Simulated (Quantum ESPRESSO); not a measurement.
# CaSe (Fm-3m): a volume series of phonon spectra, part 3 of 8

Which modes of CaSe drive its thermal expansion?

Experimental results on record:
- heat capacity C_P per formula unit 48.1 J/mol/K near room temperature (given in “High-Throughput Prediction of Finite-Temperature Properties using the Quasi-Harmonic Approximation”, 2016, arXiv:1603.06924)

Quantum ESPRESSO 7.5; DFT LDA, scalar-relativistic, plane waves, GBRV ultrasoft pseudopotentials.

So far. Step 2 (Probe on a coarse mesh): The start is under -3.1 GPa at this level and looks like an insulator or semiconductor on this mesh. Step 3 (Finding the static equilibrium): After the last step pw.x solved the final cell once more on a basis chosen for it, which moves the energy without moving the atoms.

The database entry behind the starting cell differs from later determinations by our own check (0.1 to 0.3 % short, probably kX units), so it need not match the best structure at ambient conditions.

## Step 4: Self-consistent run

A tight ground state at this cell gives the energy of this member; its pressure is the stress at this cutoff, which can carry an offset from the finite basis.

scf.in reads:

```
 &control
    calculation='scf',
    prefix='x',
    outdir='./tmp',
    pseudo_dir='./pseudo',
    tprnfor=.true.,
    tstress=.true.,
 /
 &system
    ibrav=0,
    nat=2,
    ntyp=2,
    ecutwfc=30.0,
    ecutrho=180.0,
    occupations='fixed',
    nbnd=10,
 /
 &electrons
    conv_thr=1.0d-12,
    mixing_beta=0.7,
    electron_maxstep=100,
 /
ATOMIC_SPECIES
 Ca     40.0780  Ca.upf
 Se     78.9710  Se.upf
CELL_PARAMETERS angstrom
     0.000000000    2.895780054    2.895780054
     2.895780054    0.000000000    2.895780054
     2.895780054    2.895780054    0.000000000
ATOMIC_POSITIONS crystal
 Ca     0.000000000   0.000000000   0.000000000
 Se     0.500000000   0.500000000   0.500000000
K_POINTS automatic
 8 8 8 0 0 0
```

Run with:

```bash
$ OMP_NUM_THREADS=1 mpirun -n 8 pw.x -nk 8 -in scf.in > scf.out
```

Log:

```text
[banner, memory and clock lines left out]
Program PWSCF v.7.5

     Message from routine setup:
     using ibrav=0 with symmetry is DISCOURAGED, use correct ibrav instead

     G-vector sticks info

     bravais-lattice index     =            0
     lattice parameter (alat)  =       7.7389  a.u.
     unit-cell volume          =     327.7354 (a.u.)^3
     number of atoms/cell      =            2
     number of atomic types    =            2
     number of electrons       =        16.00
     number of Kohn-Sham states=           10
     kinetic-energy cutoff     =      30.0000  Ry
     charge density cutoff     =     180.0000  Ry
     scf convergence threshold =      1.0E-12
     mixing beta               =       0.7000
     number of iterations used =            8  plain     mixing
     Exchange-correlation= SLA  PZ   NOGX NOGC
                           (   1   1   0   0   0   0   0)

     celldm(1)=   7.738904  celldm(2)=   0.000000  celldm(3)=   0.000000
     celldm(4)=   0.000000  celldm(5)=   0.000000  celldm(6)=   0.000000

     crystal axes: (cart. coord. in units of alat)
               a(1) = (   0.000000   0.707107   0.707107 )
               a(2) = (   0.707107   0.000000   0.707107 )
               a(3) = (   0.707107   0.707107   0.000000 )

     reciprocal axes: (cart. coord. in units 2 pi/alat)
               b(1) = ( -0.707107  0.707107  0.707107 )
               b(2) = (  0.707107 -0.707107  0.707107 )
               b(3) = (  0.707107  0.707107 -0.707107 )

     PseudoPot. # 1 for Ca read from file:
     ./pseudo/Ca.upf
     Pseudo is Ultrasoft + core correction, Zval = 10.0
     Using radial grid of  845 points,  6 beta functions with:
                l(1) =   0
                l(2) =   0
                l(3) =   1
                l(4) =   1
                l(5) =   2
                l(6) =   2
     Q(r) pseudized with  8 coefficients,  rinner =    1.500   1.500   1.500
                                                       1.500   1.500

     PseudoPot. # 2 for Se read from file:
     ./pseudo/Se.upf
     Pseudo is Ultrasoft + core correction, Zval =  6.0
     Using radial grid of  877 points,  6 beta functions with:
                l(1) =   0
                l(2) =   0
                l(3) =   1
                l(4) =   1
                l(5) =   2
                l(6) =   2
     Q(r) pseudized with  8 coefficients,  rinner =    1.300   1.300   1.300
                                                       1.300   1.300

     atomic species   valence    mass     pseudopotential
     Ca               10.00    40.07800     Ca( 1.00)
     Se                6.00    78.97100     Se( 1.00)

     48 Sym. Ops., with inversion, found

   Cartesian axes

     site n.     atom                  positions (alat units)
         1        Ca     tau(   1) = (   0.0000000   0.0000000   0.0000000  )
         2        Se     tau(   2) = (   0.7071068   0.7071068   0.7071068  )

     number of k points=    29
                       cart. coord. in units 2pi/alat
        k(    1) = (   0.0000000   0.0000000   0.0000000), wk =   0.0039062
        k(    2) = (   0.0883883   0.0883883  -0.0883883), wk =   0.0312500
        k(    3) = (   0.1767767   0.1767767  -0.1767767), wk =   0.0312500
        k(    4) = (   0.2651650   0.2651650  -0.2651650), wk =   0.0312500
        k(    5) = (  -0.3535534  -0.3535534   0.3535534), wk =   0.0156250
        k(    6) = (   0.1767767   0.0000000   0.0000000), wk =   0.0234375
        k(    7) = (   0.2651650   0.0883883  -0.0883883), wk =   0.0937500
        k(    8) = (   0.3535534   0.1767767  -0.1767767), wk =   0.0937500
        k(    9) = (  -0.2651650  -0.4419417   0.4419417), wk =   0.0937500
        k(   10) = (  -0.1767767  -0.3535534   0.3535534), wk =   0.0937500
        k(   11) = (  -0.0883883  -0.2651650   0.2651650), wk =   0.0937500
        k(   12) = (   0.0000000  -0.1767767   0.1767767), wk =   0.0468750
        k(   13) = (   0.3535534   0.0000000   0.0000000), wk =   0.0234375
        k(   14) = (   0.4419417   0.0883883  -0.0883883), wk =   0.0937500
        k(   15) = (  -0.1767767  -0.5303301   0.5303301), wk =   0.0937500
        k(   16) = (  -0.0883883  -0.4419417   0.4419417), wk =   0.0937500
[...]
k(   22) = (   0.3535534   0.1767767   0.0000000), wk =   0.0937500
        k(   23) = (  -0.2651650  -0.4419417   0.6187184), wk =   0.1875000
        k(   24) = (  -0.1767767  -0.3535534   0.5303301), wk =   0.0937500
        k(   25) = (  -0.1767767  -0.5303301   0.7071068), wk =   0.0937500
        k(   26) = (  -0.0883883  -0.4419417   0.6187184), wk =   0.1875000
        k(   27) = (   0.0000000  -0.3535534   0.5303301), wk =   0.0937500
        k(   28) = (  -0.7071068   0.1767767  -0.0000000), wk =   0.0468750
        k(   29) = (  -0.7071068   0.3535534   0.0000000), wk =   0.0234375

     Dense  grid:    13371 G-vectors     FFT dimensions: (  36,  36,  36)

     Smooth grid:     7391 G-vectors     FFT dimensions: (  27,  27,  27)

     Initial potential from superposition of free atoms

     starting charge      15.9952, renormalised to      16.0000
     Starting wfcs are   14 randomized atomic wfcs

     per-process dynamical memory:    19.6 Mb

     Self-consistent Calculation

     iteration #  1     ecut=    30.00 Ry     beta= 0.70
     Davidson diagonalization with overlap
     ethr =  1.00E-02,  avg # of iterations =  2.1

     Threshold (ethr) on eigenvalues was too large:
     Diagonalizing with lowered threshold

     Davidson diagonalization with overlap
     ethr =  2.71E-04,  avg # of iterations =  2.3

     total energy              =    -118.39589662 Ry
     estimated scf accuracy    <       0.03937300 Ry

     iteration #  2     ecut=    30.00 Ry     beta= 0.70
     Davidson diagonalization with overlap
     ethr =  2.46E-04,  avg # of iterations =  2.6

     total energy              =    -118.40419546 Ry
     estimated scf accuracy    <       0.00817345 Ry

     iteration #  3     ecut=    30.00 Ry     beta= 0.70
     Davidson diagonalization with overlap
     ethr =  5.11E-05,  avg # of iterations =  3.6

     total energy              =    -118.40605706 Ry
     estimated scf accuracy    <       0.00025408 Ry

     iteration #  4     ecut=    30.00 Ry     beta= 0.70
     Davidson diagonalization with overlap
     ethr =  1.59E-06,  avg # of iterations =  6.1

     total energy              =    -118.40609685 Ry
     estimated scf accuracy    <       0.00002870 Ry

     iteration #  5     ecut=    30.00 Ry     beta= 0.70
     Davidson diagonalization with overlap
     ethr =  1.79E-07,  avg # of iterations =  4.4

     total energy              =    -118.40611223 Ry
     estimated scf accuracy    <       0.00000045 Ry

     iteration #  6     ecut=    30.00 Ry     beta= 0.70
     Davidson diagonalization with overlap
     ethr =  2.82E-09,  avg # of iterations =  4.8

     total energy              =    -118.40611270 Ry
     estimated scf accuracy    <       0.00000024 Ry

     iteration #  7     ecut=    30.00 Ry     beta= 0.70
     Davidson diagonalization with overlap
     ethr =  1.49E-09,  avg # of iterations =  2.7

     total energy              =    -118.40611277 Ry
     estimated scf accuracy    <          5.2E-09 Ry

     iteration #  8     ecut=    30.00 Ry     beta= 0.70
     Davidson diagonalization with overlap
     ethr =  3.25E-11,  avg # of iterations =  4.6

     total energy              =    -118.40611278 Ry
     estimated scf accuracy    <          2.1E-09 Ry

     iteration #  9     ecut=    30.00 Ry     beta= 0.70
     Davidson diagonalization with overlap
     ethr =  1.32E-11,  avg # of iterations =  2.1

     total energy              =    -118.40611278 Ry
     estimated scf accuracy    <          1.2E-10 Ry

     iteration # 10     ecut=    30.00 Ry     beta= 0.70
     Davidson diagonalization with overlap
     ethr =  7.35E-13,  avg # of iterations =  5.3

     total energy              =    -118.40611278 Ry
     estimated scf accuracy    <          3.9E-11 Ry

     iteration # 11     ecut=    30.00 Ry     beta= 0.70
     Davidson diagonalization with overlap
     ethr =  2.45E-13,  avg # of iterations =  2.7

     End of self-consistent calculation

          k = 0.0000 0.0000 0.0000 (   941 PWs)   bands (ev):

   -32.7416 -13.9881 -13.9881 -13.9881  -5.6539   6.4410   6.4410   6.4410
     9.8783   9.9589

          k = 0.0884 0.0884-0.0884 (   914 PWs)   bands (ev):

   -32.7401 -14.0130 -13.9896 -13.9896  -5.5438   5.5942   6.1576   6.1576
     9.9312  10.1920

          k = 0.1768 0.1768-0.1768 (   911 PWs)   bands (ev):

   -32.7365 -14.0718 -13.9933 -13.9933  -5.2637   4.2476   5.6303   5.6303
    10.0402  10.7565

          k = 0.2652 0.2652-0.2652 (   911 PWs)   bands (ev):

   -32.7328 -14.1290 -13.9969 -13.9969  -4.9582   3.2295   5.2224   5.2224
    10.4493  11.4997

          k =-0.3536-0.3536 0.3536 (   912 PWs)   bands (ev):

   -32.7313 -14.1523 -13.9984 -13.9984  -4.8219   2.8503   5.0752   5.0752
    10.9101  11.9367

          k = 0.1768 0.0000 0.0000 (   909 PWs)   bands (ev):

   -32.7396 -14.0111 -13.9947 -13.9947  -5.5146   5.3372   6.1764   6.1764
     9.5899  10.3897

          k = 0.2652 0.0884-0.0884 (   912 PWs)   bands (ev):

   -32.7367 -14.0532 -14.0010 -13.9976  -5.3107   4.4412   5.6890   5.8142
     9.5714  10.7628

          k = 0.3536 0.1768-0.1768 (   908 PWs)   bands (ev):

   -32.7330 -14.1068 -14.0047 -14.0032  -5.0350   3.5629   5.1513   5.3874
     9.9557  11.4494

          k =-0.2652-0.4419 0.4419 (   909 PWs)   bands (ev):

   -32.7308 -14.1387 -14.0103 -14.0036  -4.8498   3.0630   4.9006   5.1234
    10.6469  11.8892

          k =-0.1768-0.3536 0.3536 (   908 PWs)   bands (ev):

   -32.7313 -14.1318 -14.0144 -13.9985  -4.8846   3.1582   4.9709   5.1111
    10.7793  11.5368

          k =-0.0884-0.2652 0.2652 (   907 PWs)   bands (ev):

   -32.7342 -14.0910 -14.0120 -13.9923  -5.1141   3.8185   5.3318   5.3550
    10.3741  10.8249

          k = 0.0000-0.1768 0.1768 (   915 PWs)   bands (ev):

   -32.7379 -14.0414 -14.0019 -13.9886  -5.3843   4.7838   5.7760   5.8615
    10.2149  10.3124

          k = 0.3536 0.0000 0.0000 (   902 PWs)   bands (ev):

   -32.7347 -14.0577 -14.0109 -14.0109  -5.2320   4.1203   5.7643   5.7643
     8.8901  10.9793

          k = 0.4419 0.0884-0.0884 (   906 PWs)   bands (ev):

   -32.7318 -14.0873 -14.0201 -14.0172  -5.0703   3.7572   5.2830   5.5148
     8.9905  11.4513

          k =-0.1768-0.5303 0.5303 (   908 PWs)   bands (ev):

   -32.7296 -14.1090 -14.0357 -14.0162  -4.9154   3.5554   4.6702   5.2461
[...]
k =-0.0884-0.4419 0.4419 (   909 PWs)   bands (ev):

   -32.7294 -14.1102 -14.0487 -14.0085  -4.8615   3.4860   4.4669   5.1049
[...]
k = 0.0000-0.3536 0.3536 (   907 PWs)   bands (ev):

[...]
k = 0.5303-0.0000 0.0000 (   910 PWs)   bands (ev):

[...]
k =-0.0884-0.6187 0.6187 (   913 PWs)   bands (ev):

[...]
k = 0.0000-0.5303 0.5303 (   902 PWs)   bands (ev):

[...]
k =-0.7071 0.0000 0.0000 (   934 PWs)   bands (ev):

[...]
k = 0.3536 0.1768 0.0000 (   908 PWs)   bands (ev):

   -32.7337 -14.0800 -14.0193 -14.0001  -5.1279   3.9046   5.3706   5.4156
     9.6664  11.1349

          k =-0.2652-0.4419 0.6187 (   904 PWs)   bands (ev):

   -32.7308 -14.1084 -14.0312 -14.0067  -4.9365   3.5014   4.8480   5.1508
    10.1878  11.6701

          k =-0.1768-0.3536 0.5303 (   920 PWs)   bands (ev):

   -32.7296 -14.1208 -14.0337 -14.0112  -4.8544   3.3482   4.6396   5.0523
    10.8403  11.1278

          k =-0.1768-0.5303 0.7071 (   903 PWs)   bands (ev):

   -32.7296 -14.0954 -14.0368 -14.0239  -4.9749   3.7103   5.0557   5.1462
     9.2027  11.5395

          k =-0.0884-0.4419 0.6187 (   911 PWs)   bands (ev):

   -32.7284 -14.0918 -14.0563 -14.0276  -4.8954   3.8550   4.4415   4.9832
     9.9459  11.5471

          k = 0.0000-0.3536 0.5303 (   906 PWs)   bands (ev):

   -32.7289 -14.0935 -14.0601 -14.0181  -4.8786   3.7357   4.4073   4.9789
    10.8657  10.9194

          k =-0.7071 0.1768-0.0000 (   916 PWs)   bands (ev):

   -32.7279 -14.0932 -14.0441 -14.0393  -4.9470   3.8676   4.9549   4.9761
     9.0372  11.5963

          k =-0.7071 0.3536 0.0000 (   892 PWs)   bands (ev):

   -32.7279 -14.0686 -14.0686 -14.0446  -4.8874   4.2851   4.2851   4.5860
    10.7471  10.7471

     highest occupied, lowest unoccupied level (ev):     6.4410    8.1468

!    total energy              =    -118.40611278 Ry
     estimated scf accuracy    <          5.2E-14 Ry

     The total energy is the sum of the following terms:
     one-electron contribution =     -27.07861029 Ry
     hartree contribution      =      18.79835402 Ry
     xc contribution           =     -41.20431806 Ry
     ewald contribution        =     -68.92153844 Ry

     convergence has been achieved in  11 iterations

     Forces acting on atoms (cartesian axes, Ry/au):

     atom    1 type  1   force =    -0.00000000   -0.00000000   -0.00000000
     atom    2 type  2   force =    -0.00000000   -0.00000000    0.00000000

     Total force =     0.000000     Total SCF correction =     0.000000

     Computing stress (Cartesian axis) and pressure

          total   stress  (Ry/bohr**3)                   (kbar)     P=        0.06
   0.00000040  -0.00000000  -0.00000000            0.06       -0.00       -0.00
  -0.00000000   0.00000040  -0.00000000           -0.00        0.06       -0.00
  -0.00000000  -0.00000000   0.00000040           -0.00       -0.00        0.06

     XML data file, charge density, pseudopotentials, collected wavefunctions
```

Wall time 3.6 s (8 MPI ranks of Arm Neoverse N1, shared host).

On a basis chosen for the relaxed cell the pressure is 0.0060 GPa, small enough for phonons.

[end of part 3 of 8]

[Logs are printed without paths, hosts, clocks, repeated set-up lines and the standing remarks that a program may print on its own settings, such as how far it seeks lower states.]

[Hosts, paths, dates, database ids (printed as entryN), source tags and the programs' standing remarks are cut or masked in the printed files.]

[A step with changed settings may run another functional than the one named; its input shows which.]

[Of the runs on displaced cells, only some may be shown.]
